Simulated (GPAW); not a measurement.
# A GW run on MgSe (P6_3mc) in GPAW, with inputs changed

What do changed inputs do to GW on MgSe (P6_3mc)?

Program: GPAW 26.7.0. Level of theory: LDA and many-body steps on it, plane waves. Results are calculated unless marked as measured.

### 1. Starting point

It takes space group P6_3mc (No. 186, hexagonal). The conventional cell has a = 4.221 Å, b = 4.221 Å, c = 6.817 Å, α = 90.00°, β = 90.00°, γ = 120.00°. Nearest to Mg lie 4 Se at 2.57 to 2.58 Å. Nearest to Se lie 4 Mg at 2.57 to 2.58 Å. Farther neighbours and most contacts between anions are not listed.

Structure file:

```xyz
4
Lattice="4.2215 0.0000 0.0000 -2.1107 3.6559 0.0000 0.0000 0.0000 6.8167" Properties=species:S:1:pos:R:3 pbc="T T T"
Mg    2.1107    1.2186    3.3969
Mg    0.0000    2.4373    6.8052
Se    2.1107    1.2186    5.9761
Se    0.0000    2.4373    2.5678
```

The cell and positions are those that the Materials Project relaxed with its own functionals (PBE, PBE+U or r2SCAN), kept fixed. This is not the form that MgSe usually takes at ambient conditions.

### 2. Base

This step: GPAW 26.7.0; G0W0 on LDA, plane waves, PAW.

Now the one-shot GW correction: screening in the RPA, then the self-energy of the levels asked for.

run.py

```python
import json
import numpy as np
from gpaw.mpi import world
from gpaw.response.g0w0 import G0W0

gw = G0W0('full.gpw',
    filename='gw',
    kpts=[0],
    bands=(14, 18),
    ecut=30,
    nbands=39,
    integrate_gamma='WS',
    ppa=True)
gw.calculate()
res = {mode: {k: v for k, v in r.items() if k != 'sigma_eskwn'}
       for mode, r in gw.all_results.items()}

if world.rank == 0:
    with open('result.json', 'w') as f:
        json.dump(res, f, default=lambda x: x.tolist())
```

Started as:

```bash
> mpirun -n 4 gpaw python run.py
```

Numbers of over 12 decimals in the logs are rounded to 6 here.

The log of the run:

```text
Using integrator: PointIntegrator
FrequencyGridDescriptor(from 0.000+0.000j to 0.000+27.211j eV, 2 points)
Nonperiodic BCs:  [False False False]
Using integrator: PointIntegrator
FrequencyGridDescriptor(from 0.000+0.000j to 0.000+27.211j eV, 2 points)
Nonperiodic BCs:  [False False False]
  ___  _ _ _
 |   || | | |
 | | || | | |
 |__ ||_____|
 |___|

BZ k-points: Symmetries present (total): 6

  [... matrices ...]
18 k-points: 3 x 3 x 2 Monkhorst-Pack grid + [0.000000,0.000000,1/4]
6 k-points in the irreducible part of the Brillouin zone
       k-points in crystal coordinates                weights
   0:     0.00000000    0.00000000    0.00000000          1/18
   1:     0.00000000    0.00000000    0.50000000          1/18
   2:     0.33333333    0.00000000    0.00000000          6/18
   3:     0.33333333    0.00000000    0.50000000          6/18
   4:     0.33333333    0.33333333    0.00000000          2/18
   5:     0.33333333    0.33333333    0.50000000          2/18

Distributing spins, k-points and bands (1 x 1 x 4) over 4 processes
Number of blocks: 1

Quasi particle states:
k-points (IBZ indices): [0]
Band range: (14, 18)
  [... matrices ...]
Computational parameters:
Plane wave cut-off: 30 eV
Number of bands: 39
Coulomb cutoff: None
Broadening: 0.1 eV

fxc modes: GW
Kernel: RPA
Using Godby-Needs plasmon-pole approximation:
  Fitting energy: i*E0, E0 = 1.000 Hartree
Summing all q:

Calculating screened Coulomb potential
No Coulomb truncation
FrequencyGridDescriptor(from 0.000+0.000j to 0.000+27.211j eV, 2 points)
Removing empty qpoint cache files...

Calculating chi0 body with:
    Ground state adapter containing:
    Number of spins: 1
    Number of kpoints: 18
    Number of irreducible kpoints: 6
    Number of completely occupied states: 16
    Number of partially occupied states: 16
    Occupied states memory: 3.768310546875 M / cpu

    Linear response parametrization:
    q_c: [0.0, 0.0, 0.0]
    Number of frequency points: 2
    Planewave cutoff: 30.0
    Number of bands: 39
    Number of planewaves: 37
    Broadening (eta): 1e-06
    comm.size: 4
    kncomm.size: 4
    blockcomm.size: 1

    Memory estimate of potentially large arrays:
        chi0_wGG: 0.041779 M / cpu
Integrating chi0 body.

Symmetries of q_c:
    Direct symmetries (Uq -> q): 6
    Indirect symmetries (TUq -> q): 6
In total 12 allowed symmetries.

  [... matrices ...]
6 groups of equivalent kpoints. 66.666667% reduction.

Integral kind: response function
Integrating chi0 head and wings.

Symmetries of q_c:
    Direct symmetries (Uq -> q): 6
    Indirect symmetries (TUq -> q): 6
In total 12 allowed symmetries.

  [... matrices ...]
6 groups of equivalent kpoints. 66.666667% reduction.

Integral kind: response function wings

Calculating chi0 body with:
    Ground state adapter containing:
    Number of spins: 1
    Number of kpoints: 18
    Number of irreducible kpoints: 6
    Number of completely occupied states: 16
    Number of partially occupied states: 16
    Occupied states memory: 3.768310546875 M / cpu

[... the further q-points ...]

Results:
f:      Occupation numbers
eps:     KS-eigenvalues [eV]
vxc:     KS vxc [eV]
exx:     Exact exchange [eV]
sigma:   Self-energies [eV]
dsigma:  Self-energy derivatives
Z:       Renormalization factors
qp:      QP-energies [eV]

k-point 0 (0): (0.000, 0.000, 0.000)                GW
band       f     eps     vxc     exx   sigma  dsigma       Z      qp
                                                                   GW
  14   1.000   1.750 -14.874 -17.563   2.686  -0.250   0.800   1.748
  15   1.000   1.810 -14.922 -17.454   2.616  -0.247   0.802   1.878
  16   0.000   4.215 -11.101  -6.818  -2.725  -0.213   0.825   5.499
  17   0.000   5.541 -10.353  -5.815  -2.836  -0.217   0.822   6.939
```

Wall time 6.7 s (4 MPI ranks of Arm Neoverse V1, shared host); peak memory 0.95 GiB; 27 s of CPU time.

This step gave:

| Quantity | Value |
| --- | --- |
| G0W0 gap on the points computed | 3.622 eV |
| least direct G0W0 gap on the computed points | 3.622 eV |
| Z at the valence top | 0.8017 |
| Z at the conduction bottom | 0.8247 |
| starting gap on the mesh | 2.405 eV |
| k of the valence top | 0, 0, 0 |
| k of the conduction bottom | 0, 0, 0 |

The gap on the mesh goes from 2.40 eV to 3.62 eV, a correction of +1.22 eV.

### 3. Treatment of q = 0

Edit run.py of step 2 so:

```diff
@@ -9,5 +9,5 @@
     bands=(14, 18),
-    ecut=30,
-    nbands=39,
-    integrate_gamma='WS',
+    ecut=40,
+    nbands=60,
+    integrate_gamma='reciprocal',
     ppa=True)
```

Started as:

```bash
> mpirun -n 4 gpaw python run.py
```

The log of the run:

```text
Using integrator: PointIntegrator
FrequencyGridDescriptor(from 0.000+0.000j to 0.000+27.211j eV, 2 points)
Nonperiodic BCs:  [False False False]
Using integrator: PointIntegrator
FrequencyGridDescriptor(from 0.000+0.000j to 0.000+27.211j eV, 2 points)
Nonperiodic BCs:  [False False False]
  ___  _ _ _
 |   || | | |
 | | || | | |
 |__ ||_____|
 |___|

BZ k-points: Symmetries present (total): 6

  [... matrices ...]
18 k-points: 3 x 3 x 2 Monkhorst-Pack grid + [0.000000,0.000000,1/4]
6 k-points in the irreducible part of the Brillouin zone
       k-points in crystal coordinates                weights
   0:     0.00000000    0.00000000    0.00000000          1/18
   1:     0.00000000    0.00000000    0.50000000          1/18
   2:     0.33333333    0.00000000    0.00000000          6/18
   3:     0.33333333    0.00000000    0.50000000          6/18
   4:     0.33333333    0.33333333    0.00000000          2/18
   5:     0.33333333    0.33333333    0.50000000          2/18

Distributing spins, k-points and bands (1 x 1 x 4) over 4 processes
Number of blocks: 1

Quasi particle states:
k-points (IBZ indices): [0]
Band range: (14, 18)
  [... matrices ...]
Computational parameters:
Plane wave cut-off: 40 eV
Number of bands: 60
Coulomb cutoff: None
Broadening: 0.1 eV

fxc modes: GW
Kernel: RPA
Using Godby-Needs plasmon-pole approximation:
  Fitting energy: i*E0, E0 = 1.000 Hartree
Summing all q:

Calculating screened Coulomb potential
No Coulomb truncation
FrequencyGridDescriptor(from 0.000+0.000j to 0.000+27.211j eV, 2 points)
Removing empty qpoint cache files...

Calculating chi0 body with:
    Ground state adapter containing:
    Number of spins: 1
    Number of kpoints: 18
    Number of irreducible kpoints: 6
    Number of completely occupied states: 16
    Number of partially occupied states: 16
    Occupied states memory: 3.768310546875 M / cpu

    Linear response parametrization:
    q_c: [0.0, 0.0, 0.0]
    Number of frequency points: 2
    Planewave cutoff: 40.0
    Number of bands: 60
    Number of planewaves: 55
    Broadening (eta): 1e-06
    comm.size: 4
    kncomm.size: 4
    blockcomm.size: 1

    Memory estimate of potentially large arrays:
        chi0_wGG: 0.092316 M / cpu
Integrating chi0 body.

Symmetries of q_c:
    Direct symmetries (Uq -> q): 6
    Indirect symmetries (TUq -> q): 6
In total 12 allowed symmetries.

  [... matrices ...]
6 groups of equivalent kpoints. 66.666667% reduction.

Integral kind: response function
Integrating chi0 head and wings.

Symmetries of q_c:
    Direct symmetries (Uq -> q): 6
    Indirect symmetries (TUq -> q): 6
In total 12 allowed symmetries.

  [... matrices ...]
6 groups of equivalent kpoints. 66.666667% reduction.

Integral kind: response function wings

Calculating chi0 body with:
    Ground state adapter containing:
    Number of spins: 1
    Number of kpoints: 18
    Number of irreducible kpoints: 6
    Number of completely occupied states: 16
    Number of partially occupied states: 16
    Occupied states memory: 3.768310546875 M / cpu

[... the further q-points ...]

Results:
f:      Occupation numbers
eps:     KS-eigenvalues [eV]
vxc:     KS vxc [eV]
exx:     Exact exchange [eV]
sigma:   Self-energies [eV]
dsigma:  Self-energy derivatives
Z:       Renormalization factors
qp:      QP-energies [eV]

k-point 0 (0): (0.000, 0.000, 0.000)                GW
band       f     eps     vxc     exx   sigma  dsigma       Z      qp
                                                                   GW
  14   1.000   1.750 -14.874 -17.563   2.359  -0.252   0.799   1.487
  15   1.000   1.810 -14.922 -17.454   2.273  -0.250   0.800   1.603
  16   0.000   4.215 -11.101  -6.818  -2.975  -0.216   0.822   5.290
  17   0.000   5.541 -10.353  -5.815  -3.137  -0.221   0.819   6.689
```

The job ended after 8.7 s (4 MPI ranks; peak memory 1 GiB; 35 s of CPU time).

Numbers from this step:

```
G0W0 gap on the points computed              : 3.687 eV
least direct G0W0 gap on the computed points : 3.687 eV
Z at the valence top                         : 0.7997
Z at the conduction bottom                   : 0.8224
starting gap on the mesh                     : 2.405 eV
k of the valence top                         : 0, 0, 0
k of the conduction bottom                   : 0, 0, 0
```

Against G0W0 in GPAW (3×3×2 mesh, 39 bands, screening to 30 eV, Godby-Needs plasmon pole), the gap moves by +0.065 eV.

### 4. More bands than the file holds

Edit run.py of step 3 so:

```diff
@@ -10,4 +10,4 @@
     ecut=40,
-    nbands=60,
-    integrate_gamma='reciprocal',
+    nbands=744,
+    integrate_gamma='WS',
     ppa=True)
```

Started as:

```bash
> mpirun -n 4 gpaw python run.py
```

The log of the run:

```text
Using integrator: PointIntegrator
FrequencyGridDescriptor(from 0.000+0.000j to 0.000+27.211j eV, 2 points)
Nonperiodic BCs:  [False False False]
Using integrator: PointIntegrator
FrequencyGridDescriptor(from 0.000+0.000j to 0.000+27.211j eV, 2 points)
Nonperiodic BCs:  [False False False]
  ___  _ _ _
 |   || | | |
 | | || | | |
 |__ ||_____|
 |___|

BZ k-points: Symmetries present (total): 6

  [... matrices ...]
18 k-points: 3 x 3 x 2 Monkhorst-Pack grid + [0.000000,0.000000,1/4]
6 k-points in the irreducible part of the Brillouin zone
       k-points in crystal coordinates                weights
   0:     0.00000000    0.00000000    0.00000000          1/18
   1:     0.00000000    0.00000000    0.50000000          1/18
   2:     0.33333333    0.00000000    0.00000000          6/18
   3:     0.33333333    0.00000000    0.50000000          6/18
   4:     0.33333333    0.33333333    0.00000000          2/18
   5:     0.33333333    0.33333333    0.50000000          2/18

Distributing spins, k-points and bands (1 x 1 x 4) over 4 processes
Number of blocks: 1

Quasi particle states:
k-points (IBZ indices): [0]
Band range: (14, 18)
  [... matrices ...]
Computational parameters:
Plane wave cut-off: 40 eV
Number of bands: 744
Coulomb cutoff: None
Broadening: 0.1 eV

fxc modes: GW
Kernel: RPA
Using Godby-Needs plasmon-pole approximation:
  Fitting energy: i*E0, E0 = 1.000 Hartree
Summing all q:

Calculating screened Coulomb potential
No Coulomb truncation
FrequencyGridDescriptor(from 0.000+0.000j to 0.000+27.211j eV, 2 points)
Removing empty qpoint cache files...

Calculating chi0 body with:
    Ground state adapter containing:
    Number of spins: 1
    Number of kpoints: 18
    Number of irreducible kpoints: 6
    Number of completely occupied states: 16
    Number of partially occupied states: 16
    Occupied states memory: 3.768310546875 M / cpu

    Linear response parametrization:
    q_c: [0.0, 0.0, 0.0]
    Number of frequency points: 2
    Planewave cutoff: 40.0
    Number of bands: 744
    Number of planewaves: 55
    Broadening (eta): 1e-06
    comm.size: 4
    kncomm.size: 4
    blockcomm.size: 1

    Memory estimate of potentially large arrays:
        chi0_wGG: 0.092316 M / cpu
Integrating chi0 body.

Symmetries of q_c:
    Direct symmetries (Uq -> q): 6
    Indirect symmetries (TUq -> q): 6
In total 12 allowed symmetries.

  [... matrices ...]
6 groups of equivalent kpoints. 66.666667% reduction.

Integral kind: response function

--- the script ended with ---
AssertionError: Increase GS-nbands or decrease chi0-nbands!
```

Run time: 13 s. Hardware: 4 MPI ranks; peak memory 0.89 GiB.

The run stopped with an error after 13 s.

The program's words: AssertionError: Increase GS-nbands or decrease chi0-nbands!

The fault put into this input: more bands than the file holds.

### 5. Side by side

Times are wall times on 4 MPI ranks of Arm Neoverse V1, shared host, good to a factor of about two.

| run | mesh | bands | screening cutoff (eV) | DFT gap (eV) | gap on the mesh (eV) | direct (eV) | time |
| --- | --- | --- | --- | --- | --- | --- | --- |
| base | 3×3×2 | 39 | 30 | 2.405 | 3.622 | 3.622 | 6.7 s |
| treatment of q = 0 | 3×3×2 | 60 | 40 | 2.405 | 3.687 | 3.687 | 8.7 s |

### 6. What came out

```
base               : 3.622 eV
treatment of q = 0 : 3.687 eV
known limits       : not at the basis limit; no spin-orbit coupling; coarse k mesh
```

What this shows: Treatment of q = 0: +0.065 eV against base (keys changed: ecut_chi, nbands and integrate_gamma; the shift is their joint effect). Bands and cutoff are finite, so the gap is not at the basis limit. The miss can reach some tenths of an eV and take either sign; the mesh is an error of its own. These stock PAW sets were not made for GW; the filled d or f shell of Se lies in the frozen core, which bears on start and correction. In the G0W0 runs levels were corrected at 1 k point alone, so a gap called «on the mesh» is the least over those, and an edge elsewhere would be missed. The 3×3×2 mesh is coarse for this cell, which bears on the long-range parts of exchange and screening. The many-body steps are scalar-relativistic: spin-orbit coupling is not in them.

[Paths, hosts, dates, memory and timing lines, banners, echoed tables and standing remarks are left out of the program output.]

[Logs are printed without paths, hosts, clocks, repeated set-up lines and the standing remarks that a program may print on its own settings, such as how far it seeks lower states.]

[Runs of the session that timed out or met a known fault of the program may be left out.]

[Hosts, paths, dates, database ids (printed as entryN), source tags and the programs' standing remarks are cut or masked in the printed files.]
